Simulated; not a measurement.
# From PBE to G0W0: InSe (layers cut from the bulk crystal), part 2 of 2

How far does one-shot GW move the PBE gap of InSe (layers cut from the bulk crystal)?

PBE, then G0W0 on it, plane waves, PAW. Known limits of the many-body steps: not at the basis limit; coarse mesh for a sheet; no spin-orbit coupling.

So far. Step 3 (Bands along the symmetry lines): The gap is indirect, with the least direct gap 0.07 eV higher.

### Step 4. G0W0 on the 6×6×1 mesh

G0W0 replaces the xc potential by the self-energy, built once from these orbitals. Only a window of levels is corrected, while the sums run over the empty bands that the input names.

This step: G0W0 on PBE, plane waves, PAW.

Contents of input.yaml:

```yaml
crystal:
  lattice:
    - [4.0283038166, 0.0, 0.0]
    - [-2.0141519083, 3.4886134394, 0.0]
    - [0.0, 0.0, 34.0]
  atoms:
    - { symbol: Se, position: [0.3333333333, 0.6666666667, 0.4208363843] }
    - { symbol: In, position: [0.6666666667, 0.3333333333, 0.4589065086] }
    - { symbol: In, position: [0.6666666667, 0.3333333333, 0.5410934914] }
    - { symbol: Se, position: [0.3333333333, 0.6666666667, 0.5791636157] }
  periodic: [true, true, false]
kpoints:
  mp_grid: { grid: [6, 6, 1] }
hamiltonian:
  xc: pbe
  pseudopotentials: { kind: paw, paw: { folder: "./paw" } }
scf:
  occupations: { method: fixed }
  convergence: { dr2_threshold: 1.0e-10 }
gw:
  n_empty_bands: 776
  ecut_chi: 80.0
  qp_bands: [v2, c2]
  qp_kpoints: band_edges
  screening: { model: contour_deformation }
```

Launch:

```bash
dft run input.yaml --threads 3 --pin off --max-ram 92160MiB --backend cuda --events-out ev --progress --plain --runs-dir out --devices 1 --max-vram 13GiB
```

Numbers of over 12 decimals in the logs are rounded to 6 here.

Output:

```text
GPUs: using 1 of 1 available (devices: 1).
[...]
GPU FFT provider: cuFFT
GPU libraries: cuBLAS 13.8.2, cuFFT 12.4.0, cuSOLVER 12.3.4
Crystal: 4 atoms, lattice volume = 477.809 Å³
Basis set: ecut = 420 eV, 9353 PW (Γ)
Bands: 35, of which v1, the nominal top of the filled ones, is band 29 counted from 1 (28 counted from 0)
Symmetry: 12 space group operations
[...]
k-points: 7 of 36 (time reversal used)
[...]
GPU buffer pool allocated for 174960 grid points (all kernels)
[...]
SCF iter   1: F=—  HF=-22136.543488 eV  |F-HF|=—  |Δ(HF+E_count)|=         —  Δρ=1.45e-2  dr2=1.99e0  ethr=3.10e-3  ⟨swp⟩=6.7  Hψ=1002  notcnv=0  defer=28
[...]
SCF iter  11: F=-22136.077138 eV  HF=-22136.077138 eV  |F-HF|=2.36e-10  |Δ(HF+E_count)|=   1.85e-9  Δρ=1.05e-7  dr2=6.24e-11  ethr=1.00e-12  ⟨swp⟩=18.3  Hψ=1690  notcnv=0
SCF 1 converged in 11 iterations: F = -22136.077138 eV  dr2 = 6.24e-11
[...]
the band table was solved once the SCF had ended and its energy, with any forces and stress, was formed, with the checks that follow a solve (1288 applications of the Hamiltonian). They found nothing against the state; the energy, forces and stress were not computed again (output.eigenvalues in the input reference)
[...]
G₀W₀ screening: q 1/7
[... further progress lines ...]
SCF converged after 11 iterations
Free energy (F): -22136.077138 eV
[...]
Internal energy: -22136.077138 eV  (E = F + TS)
E sigma→0 (E₀):  -22136.077138 eV
Fermi energy:    -5.989989 eV
[...]
--- Band table (eV; the first three rows and the last of 7) ---
  k-point 0: bands = [... 25 lower, -6.4382, -6.3645, -6.3645, -6.0586, -4.3655, -3.1481, -0.9147 (-0.9146°), -0.9147 (-0.9146°), ... 2 higher]
  k-point 1: bands = [... 25 lower, -7.3831, -6.7432, -6.6354, -5.9900, -3.4512, -2.4829, -1.5790 (-1.5790°), -0.7131 (-0.7131°), ... 2 higher]
  k-point 2: bands = [... 25 lower, -7.6800, -7.2545, -7.0966, -6.3293, -3.4731, -3.3496, -1.4472, -1.1609, ... 2 higher]
  k-point 6: bands = [... 25 lower, -8.7164, -7.7046, -7.2468, -7.0580, -3.4144, -2.8805, -1.9435, -0.9340, ... 2 higher]
  ° read free of the cell's end (the report's vacuum.weakly_bound_levels)
--- G₀W₀: contour deformation, 7 samples at zero and on the imaginary axis and 2 off it, 36 q-points, 776 empty bands' worth ---
  eigenvalues of the whole cell's RPA ε∞ on this k-mesh (on a slab, of 1 + 4πα/V) = 1.2069, 2.7273, 2.7273; static W/v taken at q = 0 is 0.544770
  gw.qp_kpoints: band_edges: 6 of 7 stored k-points solved, in 1 pass; an edge of the gap read off the rows below is read off those points alone
    valence top: of the k-points left out ik 5 came nearest to being solved in a further pass, in band 29 (counted from 1, as in the quasiparticle table): it holds the edge there only if its correction is more favourable than any solved in that band by at least 0.709 eV; those differ by 0.074 eV
    conduction bottom: of the k-points left out ik 5 came nearest to being solved in a further pass, in band 30 (counted from 1, as in the quasiparticle table): it holds the edge there only if its correction is more favourable than any solved in that band by at least 0.961 eV; those differ by 0.360 eV
    ik  band        ε_KS         Σx   Σc(E_QP)       V_xc       Z   E_QP_lin       E_QP  E_QP is
     0    28     -6.3645   -17.9251     1.6385   -15.6233  0.7363    -7.0401    -7.0277  root
     0    29     -6.0586   -15.2852     1.2578   -13.3027  0.7417    -6.7978    -6.7832  root
     0    30     -4.3655    -9.9168    -2.8559   -13.2535  0.7723    -3.8805    -3.8847  root
     0    31     -3.1481    -8.1370    -3.4672   -12.1132  0.7773    -2.6341    -2.6392  root
     1    28     -6.6354   -17.7102     1.7203   -15.3027  0.7335    -7.3367    -7.3226  root
     1    29     -5.9900   -15.5605     1.2461   -13.5883  0.7435    -6.7303    -6.7161  root
     1    30     -3.4512   -10.6603    -3.1185   -14.3525  0.7610    -2.8700    -2.8775  root
     1    31     -2.4829    -7.4189    -3.6081   -11.5023  0.7685    -2.0013    -2.0076  root
     2    28     -7.0966   -17.4332     1.8815   -14.8292  0.7275    -7.8364    -7.8191  root
     2    29     -6.3293   -15.5905     1.2705   -13.5786  0.7426    -7.0863    -7.0707  root
     2    30     -3.4731    -7.1594    -3.1979   -10.7138  0.7754    -3.1137    -3.1166  root
     2    31     -3.3496   -10.1769    -3.3387   -14.1064  0.7629    -2.7506    -2.7589  root
     3    28     -7.2988   -17.3289     1.9535   -14.6404  0.7247    -8.0526    -8.0338  root
     3    29     -6.9120   -14.9370     1.3666   -12.7869  0.7395    -7.7152    -7.6955  root
     3    30     -3.6650    -9.8343    -3.2586   -13.6500  0.7684    -3.1011    -3.1078  root
     3    31     -3.6580    -7.8411    -3.0391   -11.2222  0.7715    -3.3135    -3.3160  root
     4    28     -7.3279   -17.0697     1.9003   -14.4376  0.7241    -8.0792    -8.0597  root
     4    29     -6.1156   -15.7926     1.2630   -13.8014  0.7433    -6.8583    -6.8438  root
     4    30     -2.9343   -11.0202    -3.4334   -15.1056  0.7527    -2.2709    -2.2823  root
     4    31     -2.6516    -7.5514    -3.3832   -11.3388  0.7657    -2.2431    -2.2474  root
     6    28     -7.2468   -16.8304     2.1565   -13.9286  0.7078    -8.0163    -7.9921  root
     6    29     -7.0580   -14.8617     1.2744   -12.7882  0.7465    -7.8762    -7.8571  root
     6    30     -3.4144    -6.9349    -3.0815   -10.3081  0.7731    -3.1209    -3.1227  root
     6    31     -2.8805   -10.4005    -3.5382   -14.5839  0.7587    -2.2248    -2.2354  root
```

The job ended after 53 s (1 × NVIDIA H100 80GB HBM3 (shared by 6 runs) with 3 threads of AMD EPYC 7R13 (Zen 3), shared host; peak memory 2.9 GiB; 49 s of CPU time).

Numbers from this step:

| Item | Value |
| --- | --- |
| bands summed | 805 |
| plane waves in the screening matrix | 727 |
| q-points in the mesh | 36 |
| G0W0 gap on the mesh | 2.831 eV |
| k of the valence top | 0, 0.1667, 0 |
| k of the conduction bottom | 0, 0, 0 |
| starting gap on the mesh | 1.625 eV |
| Z at the valence top | 0.7435 |
| Z at the conduction bottom | 0.7723 |
| least direct G0W0 gap on the computed points | 2.899 eV |

The gap on the mesh goes from 1.62 eV to 2.83 eV, a correction of +1.21 eV. Between the two edge states, bare exchange in place of the xc potential would open the gap by 5.31 eV, and correlation takes back 4.10 eV.

Limits: finite bands, cutoff and mesh; coarse mesh for a sheet; no spin-orbit coupling. v1 is the top filled band, c1 the lowest empty one. Levels before and after the correction, in eV, zero at the valence-band top of each column:

```
           conduction bottom  valence top
Kohn-Sham               1.62         0.00
     G0W0               2.83         0.00
```

```
                    level  occupation  energy (eV)
Kohn-Sham            Γ v2           2       -0.375
Kohn-Sham            Γ v1           2       -0.069
Kohn-Sham            Γ c1           0        1.625
Kohn-Sham            Γ c2           0        2.842
Kohn-Sham  (0 0.167 0) v2           2       -0.645
Kohn-Sham  (0 0.167 0) v1           2        0.000
Kohn-Sham  (0 0.167 0) c1           0        2.539
Kohn-Sham  (0 0.167 0) c2           0        3.507
     G0W0            Γ v2           2       -0.312
     G0W0            Γ v1           2       -0.067
     G0W0            Γ c1           0        2.831
     G0W0            Γ c2           0        4.077
     G0W0  (0 0.167 0) v2           2       -0.607
     G0W0  (0 0.167 0) v1           2        0.000
     G0W0  (0 0.167 0) c1           0        3.839
     G0W0  (0 0.167 0) c2           0        4.708
```

How the two edges are built up, in eV (the quasiparticle level is the starting level plus Σx plus Σc less Vxc):

```
 run               edge  start      Σx     Σc     Vxc     Z     QP
G0W0        valence top  -5.99  -15.56   1.25  -13.59  0.74  -6.72
G0W0  conduction bottom  -4.37   -9.92  -2.86  -13.25  0.77  -3.88
```

### Step 5. What spin-orbit coupling does to the gap

The many-body steps leave out spin-orbit coupling, so its effect is taken from a two-component run, with twice the bands.

This step: DFT, PBE with spin-orbit coupling, plane waves, PAW.

Contents of input.yaml:

```yaml
crystal:
  lattice:
    - [4.0283038166, 0.0, 0.0]
    - [-2.0141519083, 3.4886134394, 0.0]
    - [0.0, 0.0, 34.0]
  atoms:
    - { symbol: Se, position: [0.3333333333, 0.6666666667, 0.4208363843] }
    - { symbol: In, position: [0.6666666667, 0.3333333333, 0.4589065086] }
    - { symbol: In, position: [0.6666666667, 0.3333333333, 0.5410934914] }
    - { symbol: Se, position: [0.3333333333, 0.6666666667, 0.5791636157] }
  periodic: [true, true, false]
kpoints:
  mp_grid: { grid: [6, 6, 1] }
  band_path:
    path:
      - [0, 0, 0]
      - [0.5, 0, 0]
      - [0.3333333333333, 0.3333333333333, 0]
      - [0, 0, 0]
    npoints: 10
hamiltonian:
  xc: pbe
  pseudopotentials: { kind: paw_fr, paw: { folder: "./paw" } }
scf:
  occupations: { method: fixed }
  n_extra_bands: 10
magnetization:
  noncollinear: true
  spin_orbit: true
output:
  eigenvalues: true
  forces: true
  stress: true
  write_density: true
  write_potential: true
  elf: true
  volumetric_format: npy
```

Output:

```text
[...]
GPUs: using 1 of 1 available (devices: 1).
[...]
non-collinear run that drives no moment, with spin-orbit: no starting moment large enough to seed its density (crystal.atoms[].spin), no starting occupations that ask for one, no magnetisation constraint and no magnetic field, so the semilocal B_xc is pinned to zero
[...]
GPU FFT provider: cuFFT
GPU libraries: cuBLAS 13.8.2, cuFFT 12.4.0, cuSOLVER 12.3.4
Crystal: 4 atoms, lattice volume = 477.809 Å³
Basis set: ecut = 420 eV, 9353 PW (Γ), exchange–correlation on 54×54×480 points (8 copies of the dense FFT grid, shifted against one another)
Bands: 68, of which v1, the nominal top of the filled ones, is band 58 counted from 1 (57 counted from 0)
Symmetry: 12 space group operations + 12 with time reversal
[...]
k-points: 7 of 36 (time reversal used)
Projection manifold: j_resolved (fully-relativistic pseudo-atomic orbitals)
[...]
GPU buffer pool allocated for 174960 grid points (all kernels)
[...]
SCF iter   1: F=—  HF=-22140.703410 eV  |F-HF|=—  |Δ(HF+E_count)|=         —  Δρ=1.46e-2  dr2=1.98e0  dr2_m=0.00e0 (ungated)  ethr=3.10e-3  |M|=0.00e0 ∫|m|=0.00e0 μB  |m|>n=0.0e0 m-floor=0.0e0 τ_xc=0.0e0  β_m=0.30  ⟨swp⟩=7.0  Hψ=2384  notcnv=0  defer=42
[...]
spin=Noncollinear: Resta preconditioning applied to the charge; magnetization (m_x, m_y, m_z) channels mix plain (no charge-response kernel on spin).
SCF iter   2: F=—  HF=-22140.291301 eV  |F-HF|=—  |Δ(HF+E_count)|=   4.12e-1  Δρ=8.68e-3  dr2=4.14e-1  dr2_m=0.00e0 (ungated)  ethr=3.10e-3  |M|=0.00e0 ∫|m|=0.00e0 μB  |m|>n=0.0e0 m-floor=0.0e0 τ_xc=0.0e0  β_m=0.39  ⟨swp⟩=2.9  Hψ=613  notcnv=0  defer=42
[...]
SCF iter   9: F=-22140.246282 eV  HF=-22140.246282 eV  |F-HF|=5.69e-9  |Δ(HF+E_count)|=   5.93e-8  Δρ=9.57e-7  dr2=5.40e-9  dr2_m=0.00e0 (ungated)  ethr=1.72e-10  |M|=0.00e0 ∫|m|=0.00e0 μB  |m|>n=0.0e0 m-floor=0.0e0 τ_xc=0.0e0  ⟨swp⟩=30.9  Hψ=6106  notcnv=0
SCF 1 converged in 9 iterations: F = -22140.246282 eV  dr2 = 5.40e-9
[...]
SCF converged after 9 iterations
Magnetization: |M| = 0.0000 μB,  M = (+0.0000, +0.0000, +0.0000) μB
Absolute magnetization: 0.0000 μB (∫|m|)
  site 0: m = (+0.0000, +0.0000, +0.0000) μB, |m| = 0.0000 μB  (R = 1.10 Å)
  site 1: m = (+0.0000, +0.0000, +0.0000) μB, |m| = 0.0000 μB  (R = 1.10 Å)
  site 2: m = (+0.0000, +0.0000, +0.0000) μB, |m| = 0.0000 μB  (R = 1.10 Å)
  site 3: m = (+0.0000, +0.0000, +0.0000) μB, |m| = 0.0000 μB  (R = 1.10 Å)
Free energy (F): -22140.246282 eV
[...]
Internal energy: -22140.246282 eV  (E = F + TS)
E sigma→0 (E₀):  -22140.246282 eV
Fermi energy:    -5.963387 eV
[...]
--- Forces (eV/Å), atoms counted from 1 ---
  atom   1  Se     0.00000000    -0.00000000    -0.06979014
  atom   2  In     0.00000000     0.00000000    -0.05511241
  atom   3  In     0.00000000     0.00000000     0.05511241
  atom   4  Se     0.00000000    -0.00000000     0.06979014
  max |Σ_I F_I| component: 3.48e-17 eV/Å
--- 2D stress c σ (N/m, compression-positive) ---
        1.078418      -0.000000       0.000000
        0.000000       1.078418       0.000000
        0.000000       0.000000       0.000000
  P = ½ c Tr σ = 1.0784 N/m
--- Band table (eV; the first three rows and the last of 7) ---
  k-point 0: bands = [... 54 lower, -6.2196, -6.2196, -5.9911, -5.9911, -4.3572, -4.3572, -3.1554, -3.1554, ... 6 higher]
  k-point 1: bands = [... 54 lower, -6.6426, -6.6426, -5.9634, -5.9634, -3.4432, -3.4432, -2.4933, -2.4933, ... 6 higher]
  k-point 2: bands = [... 54 lower, -7.1095, -7.1095, -6.3113, -6.3113, -3.4755, -3.4755, -3.3390, -3.3390, ... 6 higher]
  k-point 6: bands = [... 54 lower, -7.2769, -7.2205, -7.1007, -7.0072, -3.4197, -3.3960, -2.9465, -2.8095, ... 6 higher]
  ° read free of the cell's end (the report's vacuum.weakly_bound_levels)
```

Elapsed: 23 s, on 1 × NVIDIA H100 80GB HBM3 (shared by 6 runs) with 3 threads; peak memory 1.9 GiB; 15 s of CPU time.

This step gave:

```yaml
filled_bands: 58
gap: 1.599 eV
valence_top_at: k = (0.067, 0.067, 0.000)
conduction_bottom_at: Γ
least_direct_gap: 1.634 eV
cell_height: 34 Å
thickness_between_outer_atoms: 5.383 Å
ionisation_potential_top_face: 5.956 eV
electron_affinity_top_face: 4.357 eV
```

The gap stands −0.02 eV against PBE.

With spin-orbit coupling the PBE gap goes from 1.622 eV to 1.599 eV, a change of −0.023 eV, read at the same corners and edge points and on the mesh. Added to the G0W0 gap, 2.828 eV (2.831 eV on the mesh, less 0.003 eV for edges off it), it gives 2.806 eV.

### Step 6. Results

| Property | Result |
| --- | --- |
| PBE gap | 1.62 eV, indirect |
| G0W0 gap on the mesh | 2.83 eV, from k = (0.000, 0.167, 0.000) to k = Γ |
| with the spin-orbit change | 2.81 eV |
| GW settings | 6×6×1 mesh, 776 empty bands, screening to 80 eV |
| known limits | not at the basis limit; coarse mesh for a sheet |

In words: G0W0 changes the gap by +1.21 eV, from 1.62 eV to 2.83 eV on the mesh: the valence edge shifts by −0.73 eV and the conduction edge by +0.48 eV on the run's own scale; in a sheet such absolute shifts are far from their band limit. Z is 0.74 and 0.77 at the edges, as usual for well-defined quasiparticles. The GW step took 53 s, about 2.1 times the 25 s of the PBE step. Bands and cutoff are finite, so the gap is not at the basis limit. The miss can reach some tenths of an eV and take either sign; the mesh is an error of its own. The mesh in the plane is coarse for a sheet; gap and any exciton binding can still move on denser ones.

[Paths, hosts, dates, memory and timing lines, banners, echoed tables and standing remarks are left out of the program output.]

[Logs are printed without paths, hosts, clocks, repeated set-up lines and the standing remarks that a program may print on its own settings, such as how far it seeks lower states.]

[Runs of the session that timed out or met a known fault of the program may be left out.]

[Cells called generated may have been cut or substituted from an entry of the Crystallography Open Database or the Materials Project.]

[Hosts, paths, dates, database ids (printed as entryN), source tags and the programs' standing remarks are cut or masked in the printed files.]
